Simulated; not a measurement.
**Cost against accuracy in the optics of TiS2**

Settings are changed, step by step, from a base run on TiS2.

Method: DFT, PBE, plane-wave PAW, default files, scalar-relativistic, independent-particle optical response without local fields.

## 1. Set-up

The structure is trigonal, space group P3m1 (No. 156). The conventional cell has a = 3.426 Å, b = 3.426 Å, c = 18.052 Å, α = 90.00°, β = 90.00°, γ = 120.00°. Nearest to Ti lie 6 S at 2.42 to 2.43 Å. Ti has 6 S at 2.42 to 2.43 Å nearest. Nearest to Ti lie 6 S at 2.42 Å. S has 3 Ti at 2.42 Å nearest. Nearest to S lie 3 Ti at 2.42 Å. Nearest to S lie 3 Ti at 2.43 Å. Farther neighbours and most contacts between anions are not listed.

## 2. Spectrum

The spectrum is a sum over vertical transitions between filled and empty bands at the fixed density, so many empty bands are needed.

The input, input.yaml:

```yaml
crystal:
  lattice:
    - [3.4257416928, 0.0, 0.0]
    - [-1.7128708464, 2.9667793328, 0.0]
    - [0.0, 0.0, 18.051764491]
  atoms:
    - { symbol: Ti, position: [0.3333333333, 0.6666666667, 0.16314089] }
    - { symbol: Ti, position: [0.3333333333, 0.6666666667, 0.83708163] }
    - { symbol: Ti, position: [0.3333333333, 0.6666666667, 0.49978761] }
    - { symbol: S, position: [0.0, 0.0, 0.42209439] }
    - { symbol: S, position: [0.0, 0.0, 0.08559468] }
    - { symbol: S, position: [0.0, 0.0, 0.75928381] }
    - { symbol: S, position: [0.6666666667, 0.3333333333, 0.24087946] }
    - { symbol: S, position: [0.6666666667, 0.3333333333, 0.91468248] }
    - { symbol: S, position: [0.6666666667, 0.3333333333, 0.57745504] }
kpoints:
  mp_grid: { grid: [8, 8, 2] }
scf:
  occupations: { method: fermi_dirac, width: 0.05 }
hamiltonian:
  xc: pbe
  pseudopotentials: { kind: paw }
output:
  optics:
    e_range: [0, 14]
    de: 0.05
    sigma: 0.1
    drude_damping: 0.05
    nscf_kmesh: { grid: [9, 9, 2] }
    bands: { spectra_wanted_up_to: 14 }
```

Command:

```
> dft run input.yaml --threads 4 --pin off --max-ram 8192MiB --backend cpu --events-out ev --progress --plain --runs-dir out
```

Numbers of over 12 decimals in the logs are rounded to 6 here.

Log:

```text
[...]
Crystal: 9 atoms, lattice volume = 183.468 Å³
Basis set: ecut = 420 eV, 3577 PW (Γ)
Bands: 45, of which v1, the nominal top of the filled ones, is band 36 counted from 1 (35 counted from 0)
[...]
Space group: P3m1 (ITA 156), of the structure as read, at distance tolerance 5.7e-5 Å
k-points: 20 of 128 (time reversal used)
[...]
SCF 1 converged in 11 iterations: F = -12923.060571 eV  dr2 = 2.56e-12
[...]
SCF converged after 11 iterations
Free energy (F): -12923.060571 eV
[...]
Fermi energy:    6.962021 eV
[...]
(head of the table of spectra)
# intraband_term = drude
# n_periodic_directions = 3
# eps1_interband_at_0(xx yy zz xy xz yz) = 33.578979 33.578979 12.764216 0.000000 0.000000 0.000000
# eps1_interband_at_0_completed(xx yy zz) = 33.608494 33.608494 12.795997
# k_sum = mesh_cells
# eps2_relative_error = 0.0007
# drude_weight_relative_error = 0.0061
# eps1_interband_at_0_relative_error = 0.0182
# f_sum_interband_n_eff(xx yy zz) = 51.138448 51.138448 51.063823
# f_sum_interband_n_eff_momentum_only(xx yy zz) = 55.753612 55.753612 55.791292
# fermi_ev = 6.919974
# fermi_mp_grid = 9 9 2
# fermi_mp_shift = 0 0 0
# occupation_method = fermi_dirac
# smearing_width_ev = 5e-2
# drude_damping_ev = 5e-2
# drude_plasma_energy_squared_ev2(xx yy zz xy xz yz) = 0.837841 0.837841 0.054252 0.000000 0.000000 0.000000
# drude_plasma_energy_ev(xx yy zz) = 0.915337 0.915337 0.232921
# f_sum_intraband_n_eff(xx yy zz) = 0.111483 0.111483 0.007219
# f_sum_n_eff(xx yy zz) = 51.249931 51.249931 51.071041 of n_electrons = 72.000000
```

Elapsed: 9 min, on 4 threads of Intel Xeon Platinum 8488C (Sapphire Rapids), shared host; peak memory 2.3 GiB.

Read-outs, printed or worked out from the files:

* main peak of the optical conductivity above 1 eV, first axis: 1.749 eV
* centre of weight of the strongest loss peak in the window: 7.154 eV
* Drude plasma energy, first axis: 0.9153 eV
* bands summed: 97
* spectra valid up to: 18.77 eV
* program's estimate of the k-sum error in Im epsilon: 0.07 %
* electrons in the f-sum: 51.25

The Im ε has structure finer than the step of the table below, so its rows give means over 0.5 eV, whole bins alone (the curve runs from 0.3 to 14 eV). Peaks (eV: height): E ∥ x or y 1.70: 33.4, 4.15: 12.3; E ∥ z 1.55: 10.1, 4.15: 12.7, 4.95: 10.6, 9.80: 5.96, 11.05: 6.15.

Im ε against photon energy; means over each step:

```tsv
photon energy (eV)	E ∥ x or y	E ∥ z
1.0	13.1	3.83
1.5	24.4	8.51
2.0	17.7	5.78
2.5	5.24	3.07
3.0	7.18	2.62
3.5	9.92	5.05
4.0	11.9	10.6
4.5	10.6	9.02
5.0	8.52	9.73
5.5	5.46	5.85
6.0	4.17	4.93
6.5	2.64	3.92
7.0	1.34	3.55
7.5	1.61	3.22
8.0	2.00	3.17
8.5	2.45	3.56
9.0	3.52	5.07
9.5	4.29	5.01
10.0	4.83	5.06
10.5	3.88	3.08
11.0	4.36	5.20
11.5	3.72	4.13
12.0	3.08	3.54
12.5	3.03	3.23
13.0	2.50	2.79
13.5	2.35	2.51
```

## 3. Functional LDA

The cell stays as it is, so only the potential changes with the functional.

This step: DFT, LDA, plane-wave PAW, default files, scalar-relativistic, independent-particle optical response without local fields.

input.yaml: that of step 2 with these lines changed.

```diff
@@ -20,3 +20,3 @@
 hamiltonian:
-  xc: pbe
+  xc: lda
   pseudopotentials: { kind: paw }
```

Log:

```text
[...]
Crystal: 9 atoms, lattice volume = 183.468 Å³
Basis set: ecut = 420 eV, 3577 PW (Γ)
Bands: 45, of which v1, the nominal top of the filled ones, is band 36 counted from 1 (35 counted from 0)
[...]
k-points: 20 of 128 (time reversal used)
[...]
SCF 1 converged in 10 iterations: F = -12580.068763 eV  dr2 = 9.49e-12
[...]
SCF converged after 10 iterations
Free energy (F): -12580.068763 eV
[...]
Fermi energy:    6.694635 eV
[...]
(head of the table of spectra)
# intraband_term = drude
# n_periodic_directions = 3
[...]
# eps1_interband_at_0_completed(xx yy zz) = 42.545712 42.545712 15.331732
# k_sum = mesh_cells
# eps2_relative_error = 0.0007
# drude_weight_relative_error = 0.0074
# eps1_interband_at_0_relative_error = 0.0146
# f_sum_interband_n_eff(xx yy zz) = 50.887622 50.887622 50.896366
# f_sum_interband_n_eff_momentum_only(xx yy zz) = 55.845194 55.845194 55.983781
# fermi_ev = 6.647810
# fermi_mp_grid = 9 9 2
# fermi_mp_shift = 0 0 0
# occupation_method = fermi_dirac
# smearing_width_ev = 5e-2
# drude_damping_ev = 5e-2
[...]
# drude_plasma_energy_ev(xx yy zz) = 1.262882 1.262882 0.350172
# f_sum_intraband_n_eff(xx yy zz) = 0.212212 0.212212 0.016316
# f_sum_n_eff(xx yy zz) = 51.099834 51.099834 50.912682 of n_electrons = 72.000000
```

It took 8.7 min on 4 threads; peak memory 2.3 GiB.

This step gave:

| Property | Result |
| --- | --- |
| main peak of the optical conductivity above 1 eV, first axis | 1.686 eV |
| centre of weight of the strongest loss peak in the window | 7.137 eV |
| Drude plasma energy, first axis | 1.263 eV |
| spectra valid up to | 18.63 eV |
| electrons in the f-sum | 51.10 |

The Im ε, E ∥ x or y has structure finer than the step of the table below, so its rows give means over 0.5 eV, whole bins alone (the curve runs from 0.3 to 14 eV). Peaks (eV: height): base run 1.70: 33.4, 4.15: 12.3; functional LDA 1.65: 34.9, 4.15: 12.3.

The runs together, line E ∥ x or y. Table of Im ε, E ∥ x or y by photon energy; means over each step:

```tsv
photon energy (eV)	base run	functional LDA
1.0	13.1	14.3
1.5	24.4	28.6
2.0	17.7	15.2
2.5	5.24	5.24
3.0	7.18	8.18
3.5	9.92	9.89
4.0	11.9	11.6
4.5	10.6	10.6
5.0	8.52	8.41
5.5	5.46	5.50
6.0	4.17	4.18
6.5	2.64	2.77
7.0	1.34	1.42
7.5	1.61	1.66
8.0	2.00	2.47
8.5	2.45	3.04
9.0	3.52	3.72
9.5	4.29	4.55
10.0	4.83	4.44
10.5	3.88	3.72
11.0	4.36	4.36
11.5	3.72	3.44
12.0	3.08	2.95
12.5	3.03	2.89
13.0	2.50	2.44
13.5	2.35	2.26
```

The conductivity's main peak above 1 eV goes from 1.75 to 1.69 eV, the Drude plasma energy along the first axis goes from 0.915 to 1.26 eV and the centre of weight of the strongest loss peak goes from 7.15 to 7.14 eV, at about the same cost.

## 4. Summary of results

```json
{
 "main peak of the optical conductivity above 1 eV, first axis": "1.75 eV",
 "Drude plasma energy, first axis": "0.915 eV",
 "centre of weight of the strongest loss peak in the window, first axis": "7.15 eV"
}
```

The Drude plasma energy along the first axis moves in “functional LDA” (+38 %). Along x the bare Drude plasma energy is 0.9 eV; Re ε first rises through zero at 0.19 eV, far lower, because interband transitions screen the carriers. Im ε is 8.2 there, so the loss peak at that energy is weak. In the base run ε includes the program's bounded estimate of what the bands above those summed add. The carriers' damping of 0.05 eV is typed, not computed; at 0.8 eV the carriers give 1 % of Im ε along the first axis; the rest comes from the sum over bands, which at low energy also holds close bands and the noise of the mesh. The run has no spin polarisation; magnetic order or correlation, untested here, could change the spectrum. Bands touch or overlap by little at this level, so the carriers are few and their weight hangs on smearing, mesh and functional. The Fermi-Dirac width of 0.05 eV acts as an electron temperature of 580 K in the carriers' term.

[Logs are printed without paths, hosts, clocks, repeated set-up lines and the standing remarks that a program may print on its own settings, such as how far it seeks lower states.]

[Hosts, paths, dates, database ids (printed as entryN), source tags and the programs' standing remarks are cut or masked in the printed files.]
